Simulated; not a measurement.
# Optical spectrum of MgSe (model structure), level by level

Settings are changed, step by step, from a base run on MgSe (model structure). The structure is a model built here, which may or may not match a known phase.

Main program and level: unnamed code; DFT, PBE, plane-wave PAW, default files, scalar-relativistic, independent-particle optical response without local fields.

This is a report of a sequence of runs, with most program output left out.

### 1. Set-up

The cell holds 4 atoms: 2 Se and 2 Mg. Cell: a = 4.398 Å, b = 4.398 Å, c = 30.203 Å, α = 90.0°, β = 90.0°, γ = 90.0°. All Zn replaced by Mg in a single layer of ZnSe. Vacuum lies along c. The height across the vacuum is the one that the program set for its solve, not the one typed.

### 2. Relaxation

Spectra hang on bond lengths, so the cell is first brought to its minimum.

This step: DFT, PBE, plane-wave PAW, default files, scalar-relativistic, relaxation.

input.yaml reads:

```yaml
crystal:
  lattice:
    - [4.39795698, 0.0, 0.0]
    - [0.0, 4.39795698, 0.0]
    - [0.0, 0.0, 18.9900116]
  atoms:
    - { symbol: Se, position: [0.0, 0.0, 0.41571124] }
    - { symbol: Se, position: [0.5, 0.5, 0.58428876] }
    - { symbol: Mg, position: [0.0, 0.5, 0.5] }
    - { symbol: Mg, position: [0.5, 0.0, 0.5] }
  periodic: [true, true, false]
kpoints:
  mp_grid: { grid: [6, 6, 1] }
scf:
  occupations: { method: fermi_dirac, width: 0.05 }
hamiltonian:
  xc: pbe
  pseudopotentials: { kind: paw }
output:
  forces: true
  stress: true
relax:
  f_tol: 0.02
  max_steps: 50
  cell: {}
```

Launch:

```
> dft run input.yaml --threads 4 --pin off --max-ram 8192MiB --backend cpu --events-out ev --progress --plain --runs-dir out
```

It took 15 s on 4 threads of Intel Xeon Platinum 8488C (Sapphire Rapids), shared host; peak memory 1.1 GiB.

With the open boundary the program solves in a cell lengthened to 30.2 Å along the normal; volumes below are of that cell.

Relaxation path:

```
step  energy less that of the first step (eV)  largest force component (eV/Å)  volume (Å³)
   1                                   0.0000                          1.2432       584.18
   2                                  -0.2633                          0.0937       585.46
   3                                  -0.2859                          0.0308       598.81
   4                                  -0.2976                          0.0144       617.27
  5*                                  -0.2978                          0.0144       617.27
```

Relaxation steps marked * repeat the geometry before them on a plane-wave basis chosen anew for their cell, so energy and pressure can jump there.

Forces are held to the 16 operations that the run works with; a distortion that breaks them can't arise in this run.

```
cell as run  before  after  change
      a (Å)   4.398  4.521  +2.8 %
      b (Å)   4.398  4.521  +2.8 %
```

The atoms that moved most (Å, along periodic axes as changes of fractional coordinates times the final cell, across vacuum about the mean position):

```
atom     dx     dy      dz  length
 Se1  0.000  0.000   0.274   0.274
 Se2  0.000  0.000  -0.274   0.274
```

The relaxation ends with a largest force component of 0.014 eV/Å.

### 3. Spectrum

With the density converged, the vertical transitions are summed over the zone.

This step: DFT, PBE, plane-wave PAW, default files, scalar-relativistic, independent-particle optical response without local fields.

input.yaml reads:

```yaml
crystal:
  lattice:
    - [4.5207997666, 0.0, 0.0]
    - [0.0, 4.5207997666, 0.0]
    - [0.0, 0.0, 17.65]
  atoms:
    - { symbol: Se, position: [0.0, 0.0, 0.4248437675] }
    - { symbol: Se, position: [0.5, 0.5, 0.5751562325] }
    - { symbol: Mg, position: [0.0, 0.5, 0.5] }
    - { symbol: Mg, position: [0.5, 0.0, 0.5] }
kpoints:
  mp_grid: { grid: [6, 6, 1] }
scf:
  occupations: { method: fixed }
hamiltonian:
  xc: pbe
  pseudopotentials: { kind: paw }
output:
  optics:
    e_range: [0, 12]
    de: 0.05
    sigma: 0.1
    nscf_kmesh: { grid: [10, 10, 1] }
    bands: { spectra_wanted_up_to: 12 }
```

The job ended after 19 s (4 threads; peak memory 1.4 GiB).

Read-outs, printed or worked out from the files:

```
static polarisability along x                         : 1.777 Å
onset (0.5 % absorbance, or the direct gap if higher) : 3.622 eV
strongest absorbance peak                             : 5.555 eV
peak absorbance                                       : 21.07 %
least direct gap on the mesh                          : 3.622 eV
bands summed                                          : 69
spectra valid up to                                   : 16.49 eV
program's estimate of the k-sum error in Im epsilon   : 0.05 %
electrons in the f-sum                                : 16.01
```

Absorbance of the free sheet, E ∥ x or y against photon energy; read off at these points:

photon energy (eV), absorbance of the free sheet, E ∥ x or y (%) and a bar:
```
    3.250        0.0 
    3.500        0.1 
    3.750        2.6 ####
    4.000        2.7 ####
    4.250        4.0 ######
    4.500        5.9 ########
    4.750        5.9 ########
    5.000        6.9 ##########
    5.250       16.0 #######################
    5.500       20.5 #############################
    5.550       21.1 ##############################
    5.750       14.9 #####################
    6.000       10.3 ###############
    6.250        9.9 ##############
    6.500       13.5 ###################
    6.750       13.5 ###################
    6.950       15.4 ######################
    7.000       15.3 ######################
    7.250       14.6 #####################
    7.500       14.8 #####################
    7.750       11.1 ################
    8.000        8.2 ############
    8.250        6.8 ##########
    8.500        4.8 #######
    8.750        2.9 ####
    9.000        2.6 ####
    9.250        2.4 ###
    9.500        2.1 ###
    9.750        1.9 ###
   10.000        2.3 ###
   10.250        2.6 ####
   10.500        1.9 ###
   10.750        2.4 ###
   11.000        2.1 ###
   11.250        1.8 ###
   11.500        2.1 ###
   11.750        2.2 ###
   12.000        2.0 ###
```

### 4. Spin-orbit coupling

Does spin-orbit coupling matter here? It needs spinor wave functions, so it costs several times more.

This step: DFT, PBE, plane-wave PAW, default files, with spin-orbit coupling, independent-particle optical response without local fields.

input.yaml, as its differences from that of step 3:

```diff
@@ -16,3 +16,6 @@
   xc: pbe
-  pseudopotentials: { kind: paw }
+  pseudopotentials: { kind: paw_fr }
+magnetization:
+  noncollinear: true
+  spin_orbit: true
 output:
```

Wall time 2.8 min (4 threads); peak memory 3 GiB; 10 min of CPU time.

This step gave:

```
static polarisability along x                         : 1.780 Å
onset (0.5 % absorbance, or the direct gap if higher) : 3.503 eV
strongest absorbance peak                             : 5.508 eV
peak absorbance                                       : 20.60 %
least direct gap on the mesh                          : 3.503 eV
bands summed                                          : 136
spectra valid up to                                   : 16.31 eV
program's estimate of the k-sum error in Im epsilon   : 0.13 %
electrons in the f-sum                                : 15.93
```

The runs together. Table of absorbance of the free sheet by photon energy; read off at these points:

```
photon energy (eV)  base run (%)  spin-orbit coupling (%)
              3.00             0                        0
              3.50         0.111                    0.754
              4.00          2.66                     2.65
              4.50          5.89                     5.68
              5.00          6.93                     6.76
              5.50          20.5                     20.6
              6.00          10.3                     10.5
              6.50          13.5                     13.2
              7.00          15.3                     14.7
              7.15          15.1                     15.3
              7.50          14.8                     14.7
              8.00          8.23                     8.48
              8.50          4.81                     4.83
              9.00          2.59                     2.66
              9.50          2.15                     2.22
             10.00          2.28                     2.31
             10.50          1.94                     1.98
             11.00          2.06                     2.11
             11.50          2.10                     2.14
             12.00          2.04                     2.04
```

The static polarisability stays at 1.78 Å, the least direct gap goes from 3.62 to 3.50 eV, the onset goes from 3.62 to 3.50 eV and the strongest peak goes from 5.55 to 5.51 eV, at 8.9 times the base run's time.

### 5. Scissors of 0.8 eV

The gap is opened by hand; the transitions move up and the static response falls.

This step: DFT, PBE, plane-wave PAW, default files, scalar-relativistic, independent-particle optical response without local fields.

input.yaml, as its differences from that of step 4:

```diff
@@ -16,6 +16,3 @@
   xc: pbe
-  pseudopotentials: { kind: paw_fr }
-magnetization:
-  noncollinear: true
-  spin_orbit: true
+  pseudopotentials: { kind: paw }
 output:
@@ -25,2 +22,3 @@
     sigma: 0.1
+    scissors: 0.8
     nscf_kmesh: { grid: [10, 10, 1] }
```

Elapsed: 18 s, on 4 threads; peak memory 1.4 GiB.

This step gave:

- static polarisability along x: 1.569 Å
- onset (0.5 % absorbance, or the direct gap if higher): 4.422 eV
- strongest absorbance peak: 6.354 eV
- peak absorbance: 23.30 %
- least direct gap on the mesh: 4.422 eV
- bands summed: 64
- spectra valid up to: 16.11 eV
- program's estimate of the k-sum error in Im epsilon: 0.05 %
- electrons in the f-sum: 15.64

The runs together. Absorbance of the free sheet against photon energy; read off at these points:

```
photon energy (eV)  base run (%)  scissors of 0.8 eV (%)
              3.00             0                       0
              3.50         0.111                       0
              4.00          2.66                       0
              4.50          5.89                    2.80
              5.00          6.93                    4.00
              5.50          20.5                    6.78
              6.00          10.3                    14.6
              6.35          12.1                    23.3
              6.50          13.5                    18.6
              7.00          15.3                    10.4
              7.50          14.8                    14.4
              7.75          11.1                    16.9
              8.00          8.23                    16.3
              8.50          4.81                    13.0
              9.00          2.59                    7.98
              9.50          2.15                     3.5
             10.00          2.28                    2.73
             10.50          1.94                    2.04
             11.00          2.06                    2.86
             11.50          2.10                    2.49
             12.00          2.04                    2.03
```

The static polarisability goes from 1.78 to 1.57 Å, the least direct gap goes from 3.62 to 4.42 eV, the onset goes from 3.62 to 4.42 eV and the strongest peak goes from 5.55 to 6.35 eV, at about the same cost.

### 6. Another setting tried

In this try the input is made faulty on purpose, to show what that does.

input.yaml, as its differences from that of step 5:

```diff
@@ -14,2 +14,3 @@
   occupations: { method: fixed }
+  max_iter: 60
 hamiltonian:
@@ -22,4 +23,4 @@
     sigma: 0.1
-    scissors: 0.8
     nscf_kmesh: { grid: [10, 10, 1] }
     bands: { spectra_wanted_up_to: 12 }
+    scissors: -20.0
```

Elapsed: 22 s, on 4 threads; peak memory 1.9 GiB.

The run ended with an error after its SCF cycle had converged; no result of it is taken.

The program's message: “Error: optics analysis refused: output.optics.scissors = -20 eV cannot be applied: the least direct gap is 3.622187 eV, at k = (0.000000, 0.000000, 0.000000) in fractional coordinates (k-point 0, solv …”

The fault put into the input: a negative scissors shift larger than the direct gap (output.optics.scissors = -20.0).

The cure is to go back to the base run's input.

### 7. Biaxial strain, x +2.0 %, y +2.0 %

How does the response follow a deformation of the cell?

input.yaml, as its differences from that of step 6:

```diff
@@ -2,4 +2,4 @@
   lattice:
-    - [4.5207997666, 0.0, 0.0]
-    - [0.0, 4.5207997666, 0.0]
+    - [4.611215762, 0.0, 0.0]
+    - [0.0, 4.611215762, 0.0]
     - [0.0, 0.0, 17.65]
@@ -14,3 +14,2 @@
   occupations: { method: fixed }
-  max_iter: 60
 hamiltonian:
@@ -25,2 +24 @@
     bands: { spectra_wanted_up_to: 12 }
-    scissors: -20.0
```

Run time: 19 s. Hardware: 4 threads; peak memory 1.4 GiB; 72 s of CPU time.

This step gave:

| Item | Value |
| --- | --- |
| static polarisability along x | 1.795 Å |
| onset (0.5 % absorbance, or the direct gap if higher) | 3.482 eV |
| strongest absorbance peak | 5.372 eV |
| peak absorbance | 21.50 % |
| least direct gap on the mesh | 3.482 eV |
| bands summed | 70 |
| spectra valid up to | 16.31 eV |
| program's estimate of the k-sum error in Im epsilon | 0.17 % |
| electrons in the f-sum | 16.00 |

The atoms keep their fractional positions in the strained cell; they aren't relaxed.

The runs together. Absorbance of the free sheet against photon energy; read off at these points:

```
photon energy (eV)  base run (%)  biaxial strain, x +2.0 %, y +2.0 % (%)
              3.00             0                                       0
              3.50         0.111                                    1.65
              4.00          2.66                                    2.95
              4.50          5.89                                    6.15
              5.00          6.93                                    10.1
              5.35          19.5                                    21.4
              5.50          20.5                                    17.7
              6.00          10.3                                    9.18
              6.50          13.5                                    11.9
              6.90          15.2                                    14.5
              7.00          15.3                                    14.3
              7.50          14.8                                    13.2
              8.00          8.23                                    7.19
              8.50          4.81                                    3.51
              9.00          2.59                                    2.31
              9.50          2.15                                    1.77
             10.00          2.28                                    2.44
             10.50          1.94                                    2.21
             11.00          2.06                                    1.91
             11.50          2.10                                    2.30
             12.00          2.04                                    2.29
```

The static polarisability goes from 1.78 to 1.79 Å, the least direct gap goes from 3.62 to 3.48 eV, the onset goes from 3.62 to 3.48 eV and the strongest peak goes from 5.55 to 5.37 eV, at about the same cost.

### 8. Line width, 0.2 eV

Only the lines' width or shape changes, not the transitions.

input.yaml, as its differences from that of step 7:

```diff
@@ -2,4 +2,4 @@
   lattice:
-    - [4.611215762, 0.0, 0.0]
-    - [0.0, 4.611215762, 0.0]
+    - [4.5207997666, 0.0, 0.0]
+    - [0.0, 4.5207997666, 0.0]
     - [0.0, 0.0, 17.65]
@@ -21,3 +21,3 @@
     de: 0.05
-    sigma: 0.1
+    sigma: 0.2
     nscf_kmesh: { grid: [10, 10, 1] }
```

It took 18 s on 4 threads; peak memory 1.4 GiB; 69 s of CPU time.

Numbers from this step:

| Property | Result |
| --- | --- |
| static polarisability along x | 1.778 Å |
| onset (0.5 % absorbance, or the direct gap if higher) | 3.622 eV |
| strongest absorbance peak | 5.502 eV |
| peak absorbance | 19.61 % |
| least direct gap on the mesh | 3.622 eV |
| bands summed | 71 |
| spectra valid up to | 16.58 eV |
| program's estimate of the k-sum error in Im epsilon | 0.08 % |
| electrons in the f-sum | 16.15 |

The runs together. Table of absorbance of the free sheet by photon energy; read off at these points:

```
photon energy (eV)  base run (%)  line width, 0.2 eV (%)
               3.0             0                       0
               3.5         0.111                   0.504
               4.0          2.66                    2.76
               4.5          5.89                    5.64
               5.0          6.93                    7.75
               5.5          20.5                    19.6
               6.0          10.3                    10.8
               6.5          13.5                    12.9
               7.0          15.3                    15.0
               7.5          14.8                    14.2
               8.0          8.23                    8.50
               8.5          4.81                    4.83
               9.0          2.59                    2.60
               9.5          2.15                    2.16
              10.0          2.28                    2.27
              10.5          1.94                    2.11
              11.0          2.06                    2.15
              11.5          2.10                    2.01
              12.0          2.04                    2.16
```

The static polarisability stays at 1.78 Å, the least direct gap stays at 3.62 eV, the onset stays at 3.62 eV and the strongest peak goes from 5.55 to 5.50 eV, at about the same cost.

### 9. The ladder

Missteps, static runs and runs along another axis are left out of this table.

Times are for 4 threads of Intel Xeon Platinum 8488C (Sapphire Rapids), shared host. The runs compared:

```
no.                                 run  static polarisability along x (Å)  onset (0.5 % absorbance, or the direct gap if higher) (eV)  strongest absorbance peak (eV)     time  memory (GiB)
  1                            spectrum                              1.777                                                       3.622                           5.555     19 s           1.4
  2                 spin-orbit coupling                              1.780                                                       3.503                           5.508  2.8 min           3.0
  3                  scissors of 0.8 eV                              1.569                                                       4.422                           6.354     18 s           1.4
  4  biaxial strain, x +2.0 %, y +2.0 %                              1.795                                                       3.482                           5.372     19 s           1.4
  5                  line width, 0.2 eV                              1.778                                                       3.622                           5.502     18 s           1.4
```

### 10. Summary of results

```
static polarisability along x                         : 1.78 Å
onset (0.5 % absorbance, or the direct gap if higher) : 3.62 eV
strongest absorbance peak                             : 5.55 eV
peak absorbance                                       : 21.1 %
```

What this shows: The static polarisability, missteps apart, moves most in “scissors of 0.8 eV” (-12 %) and “biaxial strain, x +2.0 %, y +2.0 %” (+1 %). It changes by under 1 % in “spin-orbit coupling” and “line width, 0.2 eV”. Lines 0.1 eV wide carry a tail of absorption under the direct gap, past the threshold already at 3.56 eV. Across the runs of step 9 the static polarisability along x runs from 1.57 Å (scissors of 0.8 eV) to 1.79 Å (biaxial strain, x +2.0 %, y +2.0 %), while the wall time spans a factor of 9.3. Excitons and phonon-assisted transitions are missing, and so are local fields; PBE gaps are as a rule too small, which pulls the onset down and the polarisability up. In the base run ε includes the program's bounded estimate of what the bands above those summed add. In the base run the cell is 17.6 Å high, and the in-plane polarisability is (ε − 1) times that height over 4π; a run in another cell uses its own height.

[Logs are printed without paths, hosts, clocks, repeated set-up lines and the standing remarks that a program may print on its own settings, such as how far it seeks lower states.]

[Hosts, paths, dates, database ids (printed as entryN), source tags and the programs' standing remarks are cut or masked in the printed files.]
